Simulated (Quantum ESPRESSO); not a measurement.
# LiF (Fm-3m): phonons against volume, part 2 of 8

Wanted: mode Grüneisen parameters of LiF and a free-energy fit over volumes.

Measurements to reproduce:
- volume expansion coefficient 99.6 1e-6/K and heat capacity C_P per formula unit 42 J/mol/K near room temperature (given in “High-Throughput Prediction of Finite-Temperature Properties using the Quasi-Harmonic Approximation”, 2016, arXiv:1603.06924)
- volume expansion coefficient 106.5 1e-6/K near room temperature (given in “Descriptors for thermal expansion in solids”, 2017, arXiv:1701.03966)

Quantum ESPRESSO 7.5; DFT LDA, scalar-relativistic, plane waves, GBRV ultrasoft pseudopotentials.

So far. Step 2 (A first coarse run): The start is under -6.2 GPa at this level and looks like an insulator or semiconductor on this mesh.

**3. Finding the static equilibrium**

The vibrations must be taken about the equilibrium of this functional, not about the starting cell, so the structure is relaxed.

relax.in

```
&CONTROL
  calculation   = 'vc-relax'
  prefix        = 'x'
  outdir        = './tmp'
  pseudo_dir    = './pseudo'
  tprnfor       = .true.
  tstress       = .true.
  forc_conv_thr = 2.0d-05
  etot_conv_thr = 1.0d-07
  nstep         = 40
/
&SYSTEM
  ibrav       = 0
  nat         = 2
  ntyp        = 2
  ecutwfc     = 45.0
  ecutrho     = 270.0
  occupations = 'fixed'
  nbnd        = 7
/
&ELECTRONS
  conv_thr         = 1.0d-11
  mixing_beta      = 0.7
  electron_maxstep = 100
/
&IONS
/
&CELL
  press_conv_thr = 0.1
/
ATOMIC_SPECIES
 Li      6.9400  Li.upf
 F      18.9984  F.upf
CELL_PARAMETERS angstrom
     0.000000000    2.014000000    2.014000000
     2.014000000    0.000000000    2.014000000
     2.014000000    2.014000000    0.000000000
ATOMIC_POSITIONS crystal
 Li     0.000000000   0.000000000   0.000000000
 F      0.500000000   0.500000000   0.500000000
K_POINTS automatic
 10 10 10 0 0 0
```

Command:

```console
$ OMP_NUM_THREADS=1 mpirun -n 8 pw.x -nk 8 -in relax.in > relax.out
```

Output:

```text
[banner, memory and clock lines left out]
Program PWSCF v.7.5

     Message from routine setup:
     using ibrav=0 with symmetry is DISCOURAGED, use correct ibrav instead

     G-vector sticks info

     bravais-lattice index     =            0
     lattice parameter (alat)  =       5.3824  a.u.
     unit-cell volume          =     110.2567 (a.u.)^3
     number of atoms/cell      =            2
     number of atomic types    =            2
     number of electrons       =        10.00
     number of Kohn-Sham states=            7
     kinetic-energy cutoff     =      45.0000  Ry
     charge density cutoff     =     270.0000  Ry
     scf convergence threshold =      1.0E-11
     mixing beta               =       0.7000
     number of iterations used =            8  plain     mixing
     energy convergence thresh.=      1.0E-07
     force convergence thresh. =      2.0E-05
     press convergence thresh. =      1.0E-01
     Exchange-correlation=  SLA  PZ   NOGX NOGC
                           (   1   1   0   0   0   0   0)
     nstep                     =           40

     celldm(1)=   5.382367  celldm(2)=   0.000000  celldm(3)=   0.000000
     celldm(4)=   0.000000  celldm(5)=   0.000000  celldm(6)=   0.000000

     crystal axes: (cart. coord. in units of alat)
               a(1) = (   0.000000   0.707107   0.707107 )
               a(2) = (   0.707107   0.000000   0.707107 )
               a(3) = (   0.707107   0.707107   0.000000 )

     reciprocal axes: (cart. coord. in units 2 pi/alat)
               b(1) = ( -0.707107  0.707107  0.707107 )
               b(2) = (  0.707107 -0.707107  0.707107 )
               b(3) = (  0.707107  0.707107 -0.707107 )

     PseudoPot. # 1 for Li read from file:
     ./pseudo/Li.upf
     Pseudo is Ultrasoft, Zval =  3.0
     Using radial grid of  751 points,  5 beta functions with:
                l(1) =   0
                l(2) =   0
                l(3) =   0
                l(4) =   1
                l(5) =   1
     Q(r) pseudized with 10 coefficients,  rinner =    1.150   1.150   1.150

     PseudoPot. # 2 for F  read from file:
     ./pseudo/F.upf
     Pseudo is Ultrasoft, Zval =  7.0
     Using radial grid of  799 points,  4 beta functions with:
                l(1) =   0
                l(2) =   0
                l(3) =   1
                l(4) =   1
     Q(r) pseudized with  8 coefficients,  rinner =    0.950   0.950   0.950

     atomic species   valence    mass     pseudopotential
     Li                3.00     6.94000     Li( 1.00)
     F                 7.00    18.99840     F ( 1.00)

     48 Sym. Ops., with inversion, found

   Cartesian axes

     site n.     atom                  positions (alat units)
         1        Li     tau(   1) = (   0.0000000   0.0000000   0.0000000  )
         2        F      tau(   2) = (   0.7071068   0.7071068   0.7071068  )

     number of k points=    47
                       cart. coord. in units 2pi/alat
        k(    1) = (   0.0000000   0.0000000   0.0000000), wk =   0.0020000
        k(    2) = (   0.0707107   0.0707107  -0.0707107), wk =   0.0160000
        k(    3) = (   0.1414214   0.1414214  -0.1414214), wk =   0.0160000
        k(    4) = (   0.2121320   0.2121320  -0.2121320), wk =   0.0160000
        k(    5) = (   0.2828427   0.2828427  -0.2828427), wk =   0.0160000
        k(    6) = (  -0.3535534  -0.3535534   0.3535534), wk =   0.0080000
        k(    7) = (   0.1414214  -0.0000000   0.0000000), wk =   0.0120000
        k(    8) = (   0.2121320   0.0707107  -0.0707107), wk =   0.0480000
        k(    9) = (   0.2828427   0.1414214  -0.1414214), wk =   0.0480000
        k(   10) = (   0.3535534   0.2121320  -0.2121320), wk =   0.0480000
        k(   11) = (  -0.2828427  -0.4242641   0.4242641), wk =   0.0480000
        k(   12) = (  -0.2121320  -0.3535534   0.3535534), wk =   0.0480000
        k(   13) = (  -0.1414214  -0.2828427   0.2828427), wk =   0.0480000
        k(   14) = (  -0.0707107  -0.2121320   0.2121320), wk =   0.0480000
        k(   15) = (   0.0000000  -0.1414214   0.1414214), wk =   0.0240000
        k(   16) = (   0.2828427  -0.0000000   0.0000000), wk =   0.0120000
[...]
Dense  grid:     8363 G-vectors     FFT dimensions: (  30,  30,  30)

     Smooth grid:     4573 G-vectors     FFT dimensions: (  24,  24,  24)

     Initial potential from superposition of free atoms

     starting charge       9.5492, renormalised to      10.0000
     Starting wfcs are    9 randomized atomic wfcs

     per-process dynamical memory:    12.9 Mb

     Self-consistent Calculation

     iteration #  1     ecut=    45.00 Ry     beta= 0.70
     Davidson diagonalization with overlap
     ethr =  1.00E-02,  avg # of iterations =  3.1

     Threshold (ethr) on eigenvalues was too large:
     Diagonalizing with lowered threshold

     Davidson diagonalization with overlap
     ethr =  3.75E-04,  avg # of iterations =  1.6

     total energy              =     -63.12904132 Ry
     estimated scf accuracy    <       0.03942410 Ry

     iteration #  2     ecut=    45.00 Ry     beta= 0.70
     Davidson diagonalization with overlap
     ethr =  3.94E-04,  avg # of iterations =  2.0

     total energy              =     -63.13362138 Ry
     estimated scf accuracy    <       0.01615944 Ry

     iteration #  3     ecut=    45.00 Ry     beta= 0.70
     Davidson diagonalization with overlap
     ethr =  1.62E-04,  avg # of iterations =  2.0

     total energy              =     -63.13782342 Ry
     estimated scf accuracy    <       0.00108722 Ry

     iteration #  4     ecut=    45.00 Ry     beta= 0.70
     Davidson diagonalization with overlap
     ethr =  1.09E-05,  avg # of iterations =  3.0

     total energy              =     -63.13800968 Ry
     estimated scf accuracy    <       0.00000538 Ry

     iteration #  5     ecut=    45.00 Ry     beta= 0.70
     Davidson diagonalization with overlap
     ethr =  5.38E-08,  avg # of iterations =  3.4

     total energy              =     -63.13801491 Ry
     estimated scf accuracy    <       0.00000194 Ry

     iteration #  6     ecut=    45.00 Ry     beta= 0.70
     Davidson diagonalization with overlap
     ethr =  1.94E-08,  avg # of iterations =  2.0

     total energy              =     -63.13801528 Ry
     estimated scf accuracy    <          8.8E-10 Ry

     iteration #  7     ecut=    45.00 Ry     beta= 0.70
     Davidson diagonalization with overlap
     ethr =  8.79E-12,  avg # of iterations =  4.8

     total energy              =     -63.13801529 Ry
     estimated scf accuracy    <          9.2E-10 Ry

     iteration #  8     ecut=    45.00 Ry     beta= 0.70
[...]
PseudoPot. # 2 for F  read from file:
     ./pseudo/F.upf
     Pseudo is Ultrasoft, Zval =  7.0
     Using radial grid of  799 points,  4 beta functions with:
                l(1) =   0
                l(2) =   0
                l(3) =   1
                l(4) =   1
     Q(r) pseudized with  8 coefficients,  rinner =    0.950   0.950   0.950

     atomic species   valence    mass     pseudopotential
     Li                3.00     6.94000     Li( 1.00)
     F                 7.00    18.99840     F ( 1.00)

     48 Sym. Ops., with inversion, found

   Cartesian axes

     site n.     atom                  positions (alat units)
         1        Li     tau(   1) = (   0.0000000   0.0000000  -0.0000000  )
         2        F      tau(   2) = (   0.6867312   0.6867312   0.6867312  )

     number of k points=    47
                       cart. coord. in units 2pi/alat
[...]
k(   40) = (  -0.0000000  -0.2912348   0.4368522), wk =   0.0480000
        k(   41) = (  -0.1456174  -0.5824695   0.7280869), wk =   0.0480000
        k(   42) = (  -0.0728087  -0.5096608   0.6552782), wk =   0.0960000
        k(   43) = (  -0.0000000  -0.4368522   0.5824695), wk =   0.0480000
        k(   44) = (  -0.7280869   0.1456174   0.0000000), wk =   0.0240000
        k(   45) = (  -0.1456174  -0.4368522   0.7280869), wk =   0.0480000
        k(   46) = (  -0.0728087  -0.3640435   0.6552782), wk =   0.0480000
        k(   47) = (  -0.7280869   0.2912348   0.0000000), wk =   0.0240000

     Dense  grid:     7631 G-vectors     FFT dimensions: (  27,  27,  27)

     Smooth grid:     4111 G-vectors     FFT dimensions: (  24,  24,  24)

     Initial potential from superposition of free atoms

     starting charge       9.5492, renormalised to      10.0000
     Starting wfcs are    9 randomized atomic wfcs

     per-process dynamical memory:    13.1 Mb

     Self-consistent Calculation

[...]
total energy              =     -63.13996534 Ry
[...]
iteration #  4     ecut=    45.00 Ry     beta= 0.70
     Davidson diagonalization with overlap
     ethr =  1.03E-05,  avg # of iterations =  2.1

     total energy              =     -63.14013644 Ry
     estimated scf accuracy    <       0.00000775 Ry

     iteration #  5     ecut=    45.00 Ry     beta= 0.70
     Davidson diagonalization with overlap
     ethr =  7.75E-08,  avg # of iterations =  3.3

     total energy              =     -63.14014370 Ry
     estimated scf accuracy    <       0.00000299 Ry

     iteration #  6     ecut=    45.00 Ry     beta= 0.70
     Davidson diagonalization with overlap
     ethr =  2.99E-08,  avg # of iterations =  2.0

     total energy              =     -63.14014431 Ry
     estimated scf accuracy    <          8.0E-10 Ry

     iteration #  7     ecut=    45.00 Ry     beta= 0.70
     Davidson diagonalization with overlap
     ethr =  7.99E-12,  avg # of iterations =  4.7

     total energy              =     -63.14014431 Ry
     estimated scf accuracy    <          8.1E-10 Ry

     iteration #  8     ecut=    45.00 Ry     beta= 0.70
     Davidson diagonalization with overlap
     ethr =  7.99E-12,  avg # of iterations =  1.0

     total energy              =     -63.14014431 Ry
     estimated scf accuracy    <          1.1E-10 Ry

     iteration #  9     ecut=    45.00 Ry     beta= 0.70
     Davidson diagonalization with overlap
     ethr =  1.15E-12,  avg # of iterations =  2.0

     total energy              =     -63.14014431 Ry
     estimated scf accuracy    <          1.2E-12 Ry

     iteration # 10     ecut=    45.00 Ry     beta= 0.70
     Davidson diagonalization with overlap
     ethr =  1.00E-13,  avg # of iterations =  1.9

     total energy              =     -63.14014431 Ry
     estimated scf accuracy    <          8.9E-13 Ry

     iteration # 11     ecut=    45.00 Ry     beta= 0.70
     Davidson diagonalization with overlap
     ethr =  1.00E-13,  avg # of iterations =  1.0

     End of self-consistent calculation

          k = 0.0000 0.0000 0.0000 (   531 PWs)   bands (ev):

[...]
k = 0.1456-0.0000 0.0000 (   532 PWs)   bands (ev):

[...]
k = 0.2184 0.0728-0.0728 (   518 PWs)   bands (ev):

[...]
k = 0.2912 0.1456-0.1456 (   517 PWs)   bands (ev):

[...]
k = 0.3640 0.2184-0.2184 (   513 PWs)   bands (ev):

[...]
k = 0.0000-0.1456 0.1456 (   527 PWs)   bands (ev):

[...]
k = 0.2912-0.0000 0.0000 (   524 PWs)   bands (ev):

[...]
k = 0.3640 0.0728-0.0728 (   522 PWs)   bands (ev):

[...]
k = 0.4369 0.1456-0.1456 (   517 PWs)   bands (ev):

[...]
k = 0.0000-0.2912 0.2912 (   515 PWs)   bands (ev):

[...]
k = 0.4369-0.0000 0.0000 (   508 PWs)   bands (ev):

[...]
k = 0.5097 0.0728-0.0728 (   513 PWs)   bands (ev):

[...]
k = 0.5825-0.0000 0.0000 (   508 PWs)   bands (ev):

[...]
k = 0.0000-0.5825 0.5825 (   510 PWs)   bands (ev):

[...]
k =-0.7281 0.0000 0.0000 (   524 PWs)   bands (ev):

[...]
k = 0.2912 0.1456 0.0000 (   522 PWs)   bands (ev):

[...]
k = 0.3640 0.2184-0.0728 (   518 PWs)   bands (ev):

[...]
k = 0.4369 0.1456-0.0000 (   517 PWs)   bands (ev):

[...]
k =-0.1456-0.4369 0.5825 (   510 PWs)   bands (ev):

[...]
k =-0.0728-0.3640 0.5097 (   512 PWs)   bands (ev):

[...]
k =-0.0000-0.2912 0.4369 (   518 PWs)   bands (ev):

   -38.2479 -18.0653  -1.0263  -0.3424   0.7792  13.9027  17.2594

          k =-0.1456-0.5825 0.7281 (   512 PWs)   bands (ev):

   -38.2328 -17.8874  -1.8046  -0.1199   0.2384  15.5502  17.4676

          k =-0.0728-0.5097 0.6553 (   508 PWs)   bands (ev):

   -38.2247 -17.8323  -1.7947  -0.5155   0.2659  15.9877  16.8469

          k =-0.0000-0.4369 0.5825 (   515 PWs)   bands (ev):

   -38.2250 -17.8584  -1.4288  -0.8962   0.4104  15.6174  16.5337

          k =-0.7281 0.1456 0.0000 (   500 PWs)   bands (ev):

   -38.2228 -17.7871  -2.1309  -0.2390   0.1171  16.4464  17.2030

          k =-0.1456-0.4369 0.7281 (   507 PWs)   bands (ev):

   -38.2287 -17.8874  -1.4198  -0.7361   0.4136  15.4280  16.8260

          k =-0.0728-0.3640 0.6553 (   512 PWs)   bands (ev):

   -38.2240 -17.8469  -1.3000  -1.0702   0.3680  15.8290  16.6799

          k =-0.7281 0.2912 0.0000 (   512 PWs)   bands (ev):

   -38.2216 -17.8109  -1.6000  -0.8819   0.2702  16.4797  16.6907

     highest occupied, lowest unoccupied level (ev):     1.1956   10.8372

!    total energy              =     -63.14014431 Ry
     estimated scf accuracy    <          7.8E-14 Ry

     The total energy is the sum of the following terms:
     one-electron contribution =     -24.97225869 Ry
     hartree contribution      =      16.54569428 Ry
     xc contribution           =     -12.55035124 Ry
     ewald contribution        =     -42.16322866 Ry

     convergence has been achieved in  11 iterations

     Forces acting on atoms (cartesian axes, Ry/au):

     atom    1 type  1   force =    -0.00000000   -0.00000000    0.00000000
     atom    2 type  2   force =    -0.00000000   -0.00000000    0.00000000

     Total force =     0.000000     Total SCF correction =     0.000000

     Computing stress (Cartesian axis) and pressure

          total   stress  (Ry/bohr**3)                   (kbar)     P=       -0.09
  -0.00000062   0.00000000   0.00000000           -0.09        0.00        0.00
   0.00000000  -0.00000062   0.00000000            0.00       -0.09        0.00
   0.00000000   0.00000000  -0.00000062            0.00        0.00       -0.09

     XML data file, charge density, pseudopotentials, collected wavefunctions
```

Elapsed: 3.4 s, on 8 MPI ranks of Arm Neoverse V2, shared host; 26 s of CPU time.

The steps of the relaxation:

| step | energy less that of the first step (eV) | largest force (eV/Å) | volume (Å³) |
| --- | --- | --- | --- |
| 1 | 0.0000 | 0.0000 | 16.34 |
| 2 | -0.0173 | 0.0000 | 15.82 |
| 3 | -0.0289 | 0.0000 | 15.06 |
| 4 | -0.0291 | 0.0000 | 14.96 |
| 5 | -0.0291 | 0.0000 | 14.97 |
| 6 | -0.0290 | 0.0000 | 14.97 |

| conventional cell, symmetrised | before | after | change |
| --- | --- | --- | --- |
| a (Å) | 4.028 | 3.912 | -2.9 % |
| b (Å) | 4.028 | 3.912 | -2.9 % |
| c (Å) | 4.028 | 3.912 | -2.9 % |
| volume (Å³/atom) | 8.17 | 7.48 | -8.4 % |

The relaxed structure:

```
CELL_PARAMETERS angstrom
0.00000 1.95597 1.95597
1.95597 0.00000 1.95597
1.95597 1.95597 0.00000
ATOMIC_POSITIONS crystal
Li 0.00000 0.00000 0.00000
F 0.50000 0.50000 0.50000
```

This step gave:

```yaml
volume_per_atom: 7.483 Å³
pressure: -0.009 GPa
gap_on_the_k_mesh: 9.642 eV
```

After the last step pw.x solved the final cell once more on a basis chosen for it, which moves the energy without moving the atoms.

(Continued in part 3 of 8.)

[Logs are printed without paths, hosts, clocks, repeated set-up lines and the standing remarks that a program may print on its own settings, such as how far it seeks lower states.]

[Hosts, paths, dates, database ids (printed as entryN), source tags and the programs' standing remarks are cut or masked in the printed files.]

[A step with changed settings may run another functional than the one named; its input shows which.]

[Of the runs on displaced cells, only some may be shown.]
